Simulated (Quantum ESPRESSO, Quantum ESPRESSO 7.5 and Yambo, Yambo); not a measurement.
## CuI (Marshite): G0W0 with Yambo, start to end

Wanted: ground state, empty states, screening and self-energy for CuI (Marshite).

Program: Quantum ESPRESSO 7.5 and Yambo 5.3.0. Level of theory: PBE and many-body steps on it, plane waves. Results are calculated unless marked as measured.

This is a report of a sequence of runs, with most program output left out.

The database entry behind the starting cell differs from later determinations by our own check (about 0.15 % long (mineral sample)), so it need not match the best structure at ambient conditions.

In doubt: a PseudoDojo file used here is known to give poor structures and forces, which bears on pressures, cells, forces and phonons.

## Step 1: The starting structure

The structure is cubic, space group F-43m (No. 216). The conventional cell has a = 6.063 Å, b = 6.063 Å, c = 6.063 Å, α = 90.00°, β = 90.00°, γ = 90.00°. Nearest to Cu lie 4 I at 2.63 Å. Nearest to I lie 4 Cu at 2.63 Å. Farther neighbours and most contacts between anions are not listed.

Coordinates:

```cif
data_structure
_symmetry_space_group_name_H-M 'F-43m'
_symmetry_Int_Tables_number 216
_cell_length_a 6.0630
_cell_length_b 6.0630
_cell_length_c 6.0630
_cell_angle_alpha 90.000
_cell_angle_beta 90.000
_cell_angle_gamma 90.000
_cell_volume 222.88
loop_
_atom_site_label
_atom_site_type_symbol
_atom_site_symmetry_multiplicity
_atom_site_Wyckoff_symbol
_atom_site_fract_x
_atom_site_fract_y
_atom_site_fract_z
_atom_site_occupancy
Cu1 Cu 4 d 0.25000 0.25000 0.75000 1
I1 I 4 a 0.00000 0.00000 0.00000 1
```

The cell and positions come from the Crystallography Open Database and are kept as given unless a step says otherwise.

## Step 2: Ground state

This step: Quantum ESPRESSO 7.5; DFT, PBE with spin-orbit coupling, plane waves, norm-conserving pseudopotentials.

The ground-state density comes first.

Input file pw.in:

```
&control
  calculation = 'scf'
  prefix = 'x'
  outdir = 'o'
  pseudo_dir = 'pseudo'
/
&system
  ibrav = 0
  nat = 2
  ntyp = 2
  ecutwfc = 84.0
  nbnd = 46
  force_symmorphic = .true.
  noncolin = .true.
  lspinorb = .true.
/
&electrons
  conv_thr = 1e-10
  electron_maxstep = 80
  mixing_beta = 0.5
/
ATOMIC_SPECIES
  Cu 63.546 Cu.upf
  I 126.9 I.upf
CELL_PARAMETERS angstrom
  0.0000000000 3.0315000000 3.0315000000
  3.0315000000 -0.0000000000 3.0315000000
  3.0315000000 3.0315000000 0.0000000000
ATOMIC_POSITIONS crystal
  Cu 0.2500000000 0.2500000000 0.2500000000
  I 0.0000000000 0.0000000000 0.0000000000
K_POINTS automatic
  6 6 6 0 0 0
```

Command:

```bash
> OMP_NUM_THREADS=1 mpirun -n 4 pw.x -nk 4 -in pw.in > pw.out
```

It took 34 s on 4 MPI ranks of Arm Neoverse V2, shared host; peak memory 0.63 GiB; 2.3 min of CPU time.

This step gave:

| Quantity | Value |
| --- | --- |
| total energy | -8538.4540 eV |
| gap | 0.9425 eV |
| k of the valence top | 0, 0, 0 |
| k of the conduction bottom | 0, 0, 0 |
| least direct gap | 0.9425 eV |

The gap is direct, at Γ.

## Step 3: Bands along the symmetry lines

Levels along a band path, at the cheap level, show where the edges lie and whether the meshes to come will hold them.

Input file pw.in:

```
&control
  calculation = 'bands'
  prefix = 'x'
  outdir = 'o'
  pseudo_dir = 'pseudo'
/
&system
  ibrav = 0
  nat = 2
  ntyp = 2
  ecutwfc = 84.0
  nbnd = 48
  force_symmorphic = .true.
  noncolin = .true.
  lspinorb = .true.
/
&electrons
  conv_thr = 1e-9
  electron_maxstep = 80
  diago_full_acc = .true.
  diago_thr_init = 5e-6
/
ATOMIC_SPECIES
  Cu 63.546 Cu.upf
  I 126.9 I.upf
CELL_PARAMETERS angstrom
  0.0000000000 3.0315000000 3.0315000000
  3.0315000000 -0.0000000000 3.0315000000
  3.0315000000 3.0315000000 0.0000000000
ATOMIC_POSITIONS crystal
  Cu 0.2500000000 0.2500000000 0.2500000000
  I 0.0000000000 0.0000000000 0.0000000000
K_POINTS crystal
  50
  0.00000000 0.00000000 0.00000000 1
  -0.06250000 -0.06250000 0.00000000 1
  -0.12500000 -0.12500000 0.00000000 1
  -0.18750000 -0.18750000 0.00000000 1
  -0.25000000 -0.25000000 0.00000000 1
  -0.31250000 -0.31250000 0.00000000 1
  -0.37500000 -0.37500000 0.00000000 1
  -0.43750000 -0.43750000 0.00000000 1
  -0.50000000 -0.50000000 0.00000000 1
  -0.48437500 -0.48437500 0.03125000 1
  -0.46875000 -0.46875000 0.06250000 1
  -0.45312500 -0.45312500 0.09375000 1
  -0.43750000 -0.43750000 0.12500000 1
  -0.42187500 -0.42187500 0.15625000 1
  -0.40625000 -0.40625000 0.18750000 1
  -0.39062500 -0.39062500 0.21875000 1
  -0.37500000 -0.37500000 0.25000000 1
  -0.37500000 0.00000000 0.37500000 1
  -0.32812500 0.00000000 0.32812500 1
  -0.28125000 0.00000000 0.28125000 1
  -0.23437500 0.00000000 0.23437500 1
  -0.18750000 0.00000000 0.18750000 1
  -0.14062500 0.00000000 0.14062500 1
  -0.09375000 0.00000000 0.09375000 1
  -0.04687500 0.00000000 0.04687500 1
  0.00000000 0.00000000 0.00000000 1
  0.00000000 0.00000000 0.06250000 1
  0.00000000 0.00000000 0.12500000 1
  0.00000000 0.00000000 0.18750000 1
  0.00000000 0.00000000 0.25000000 1
  0.00000000 0.00000000 0.31250000 1
  0.00000000 0.00000000 0.37500000 1
  0.00000000 0.00000000 0.43750000 1
  -0.00000000 0.00000000 0.50000000 1
  -0.06250000 -0.03125000 0.46875000 1
  -0.12500000 -0.06250000 0.43750000 1
  -0.18750000 -0.09375000 0.40625000 1
  -0.25000000 -0.12500000 0.37500000 1
  -0.31250000 -0.15625000 0.34375000 1
  -0.37500000 -0.18750000 0.31250000 1
  -0.43750000 -0.21875000 0.28125000 1
  -0.50000000 -0.25000000 0.25000000 1
  -0.50000000 -0.28125000 0.21875000 1
  -0.50000000 -0.31250000 0.18750000 1
  -0.50000000 -0.34375000 0.15625000 1
  -0.50000000 -0.37500000 0.12500000 1
  -0.50000000 -0.40625000 0.09375000 1
  -0.50000000 -0.43750000 0.06250000 1
  -0.50000000 -0.46875000 0.03125000 1
  -0.50000000 -0.50000000 0.00000000 1
```

It took 26 s on 4 MPI ranks; peak memory 0.42 GiB; 1.8 min of CPU time.

This step gave:

```
gap                        : 0.9424 eV
k of the valence top       : 0, 0, 0
k of the conduction bottom : 0, 0, 0
least direct gap           : 0.9424 eV
```

The gap is 0.942 eV, as in the run before at this level.

The electronic bands at the labelled points (eV, zero at the top of the highest filled band):

```csv
point,band 33,band 34,band 35,band 36,band 37,band 38,band 39,band 40
Γ,0.00,0.00,0.00,0.00,0.94,0.94,4.65,4.65
halfway,-1.09,-1.09,-0.94,-0.94,3.03,3.03,3.21,3.21
X,-1.68,-1.68,-1.55,-1.55,2.54,2.54,2.72,2.72
halfway,-1.75,-1.60,-1.52,-1.48,2.69,2.70,3.15,3.26
U,-1.75,-1.56,-1.41,-1.33,2.90,2.92,4.32,4.54
jump to K,-1.75,-1.56,-1.41,-1.33,2.90,2.92,4.32,4.54
halfway,-1.24,-1.17,-0.56,-0.51,2.84,3.00,4.77,4.85
Γ,0.00,0.00,0.00,0.00,0.94,0.94,4.65,4.65
halfway,-0.62,-0.62,-0.45,-0.38,2.08,2.08,5.20,5.20
L,-0.91,-0.91,-0.79,-0.79,1.96,1.96,5.23,5.23
halfway,-1.46,-1.40,-1.17,-1.11,3.21,3.38,4.50,4.51
W,-1.72,-1.71,-1.42,-1.33,4.05,4.47,4.47,4.54
halfway,-1.72,-1.68,-1.49,-1.41,3.16,3.22,3.29,3.40
X,-1.68,-1.68,-1.55,-1.55,2.54,2.54,2.72,2.72
```

## Step 4: Empty states on the mesh, 4×4×4 mesh, 326 bands

The sums over transitions need many empty states on a uniform mesh; this step solves for them.

Input file pw.in:

```
&control
  calculation = 'nscf'
  prefix = 'x'
  outdir = 'o'
  pseudo_dir = 'pseudo'
/
&system
  ibrav = 0
  nat = 2
  ntyp = 2
  ecutwfc = 84.0
  nbnd = 326
  force_symmorphic = .true.
  noncolin = .true.
  lspinorb = .true.
/
&electrons
  conv_thr = 1e-9
  electron_maxstep = 80
  diago_full_acc = .true.
  diago_thr_init = 5e-6
/
ATOMIC_SPECIES
  Cu 63.546 Cu.upf
  I 126.9 I.upf
CELL_PARAMETERS angstrom
  0.0000000000 3.0315000000 3.0315000000
  3.0315000000 -0.0000000000 3.0315000000
  3.0315000000 3.0315000000 0.0000000000
ATOMIC_POSITIONS crystal
  Cu 0.2500000000 0.2500000000 0.2500000000
  I 0.0000000000 0.0000000000 0.0000000000
K_POINTS automatic
  4 4 4 0 0 0
```

Elapsed: 74 s, on 4 MPI ranks; peak memory 1.3 GiB.

Numbers from this step:

```yaml
gap: 0.9425 eV
k_of_the_valence_top: 0, 0, 0
k_of_the_conduction_bottom: 0, 0, 0
least_direct_gap: 0.9425 eV
k_points_computed: 8
lowest_point_of_the_top_converged_band_above_the_valence_top: 99.7248 eV
```

On this mesh the gap is 0.942 eV.

## Step 5: Conversion and set-up

This step: Yambo 5.3.0; conversion and set-up on PBE with spin-orbit coupling, plane waves, norm-conserving pseudopotentials.

The states are converted to the many-body program's format and the q mesh is built.

Command:

```bash
> (cd o/x.save; p2y > p2y.log; mv SAVE ../..); yambo > setup.log
```

Hardware: 1 MPI rank.

## Step 6: Screening and self-energy, 4×4×4 mesh, 326 bands, screening to 210.9 eV

Now the one-shot GW correction: screening in the RPA, then the self-energy of the levels asked for.

This step: G0W0 on PBE with spin-orbit coupling, plane waves, norm-conserving pseudopotentials.

Input file gw4.in:

```
HF_and_locXC
gw0
dyson
ppa
em1d
rim_cut
RandQpts= 1000000
RandGvec= 1 RL
EXXRLvcs= 84 Ry
VXCRLvcs= 336 Ry
Chimod= "HARTREE"
% BndsRnXp
 1 | 326 |
%
NGsBlkXp= 15.5 Ry
% LongDrXp
 1 | 1 | 1 |
%
% GbndRnge
 1 | 326 |
%
DysSolver= "n"
ExtendOut
PPAPntXp= 27.21138 eV
% QPkrange
 1 | 1 | 33 | 40 |
%
```

Command:

```bash
> OMP_NUM_THREADS=2 mpirun -n 2 yambo -F gw4.in -J gw4 -C gw4 > gw4.log
```

Hardware: 2 MPI ranks.

Numbers from this step:

| Property | Result |
| --- | --- |
| G0W0 gap on the points computed | 1.590 eV |
| starting gap on the mesh | 0.9425 eV |
| k of the valence top | 0, 0, 0 |
| k of the conduction bottom | 0, 0, 0 |
| least direct G0W0 gap on the computed points | 1.590 eV |
| Z at the valence top | 0.7634 |
| Z at the conduction bottom | 0.8153 |

The gap on the mesh goes from 0.94 eV to 1.59 eV, a correction of +0.65 eV.

Limits: finite bands, cutoff and mesh; d shell near the gap, gap tends to lie low; coarse k mesh. v1 is the top filled band, c1 the lowest empty one. Levels before and after the correction, in eV, zero at the valence-band top of each column:

```csv
,conduction bottom,valence top
Kohn-Sham,0.94,0.00
G0W0,1.59,0.00
```

```csv
,level,energy (eV)
Kohn-Sham,Γ v4-v1,0.000
Kohn-Sham,Γ c1-c2,0.942
Kohn-Sham,Γ c3-c4,4.652
G0W0,Γ v4-v1,0.000
G0W0,Γ c1-c2,1.590
G0W0,Γ c3-c4,5.657
```

## Step 7: Where the time went

Times are wall times on the hardware named with each run, good to a factor of about two.

```csv
step,time,memory (GiB)
ground state,34 s,0.63
bands along the symmetry lines,26 s,0.42
empty states on the mesh,74 s,1.3
```

## Step 8: Summary of results

```
PBE gap              : 0.94 eV, direct
G0W0 gap on the mesh : 1.59 eV
GW settings          : 4×4×4 mesh, 326 bands, screening to 210.9 eV, Godby-Needs plasmon pole
known limits         : not at the basis limit; d shell near the gap, gap tends to lie low; coarse k mesh
```

What this shows: G0W0 moves the gap on the mesh from 0.94 eV to 1.59 eV (+0.65 eV), with Z of 0.76 and 0.82 at the edges. Only 1 of the mesh's irreducible points was corrected, so a valley elsewhere could overtake. The dearest step here is «screening and self-energy». Bands and cutoff are finite, so the gap is not at the basis limit. The miss can reach some tenths of an eV and take either sign; the mesh is an error of its own. In the G0W0 run levels were corrected at 1 k point alone, so a gap called «on the mesh» is the least over those, and an edge elsewhere would be missed. The 4×4×4 mesh is coarse for this cell, which bears on the long-range parts of exchange and screening. A d shell, filled or nearly so, lies near the gap. One-shot GW converges very slowly in bands there, not always from below, and on a semilocal start the gap tends to come out low; starts rich in exact exchange can overshoot instead.

[Paths, hosts, dates, memory and timing lines, banners, echoed tables and standing remarks are left out of the program output.]

[Logs are printed without paths, hosts, clocks, repeated set-up lines and the standing remarks that a program may print on its own settings, such as how far it seeks lower states.]

[Runs of the session that timed out or met a known fault of the program may be left out.]

[Hosts, paths, dates, database ids (printed as entryN), source tags and the programs' standing remarks are cut or masked in the printed files.]
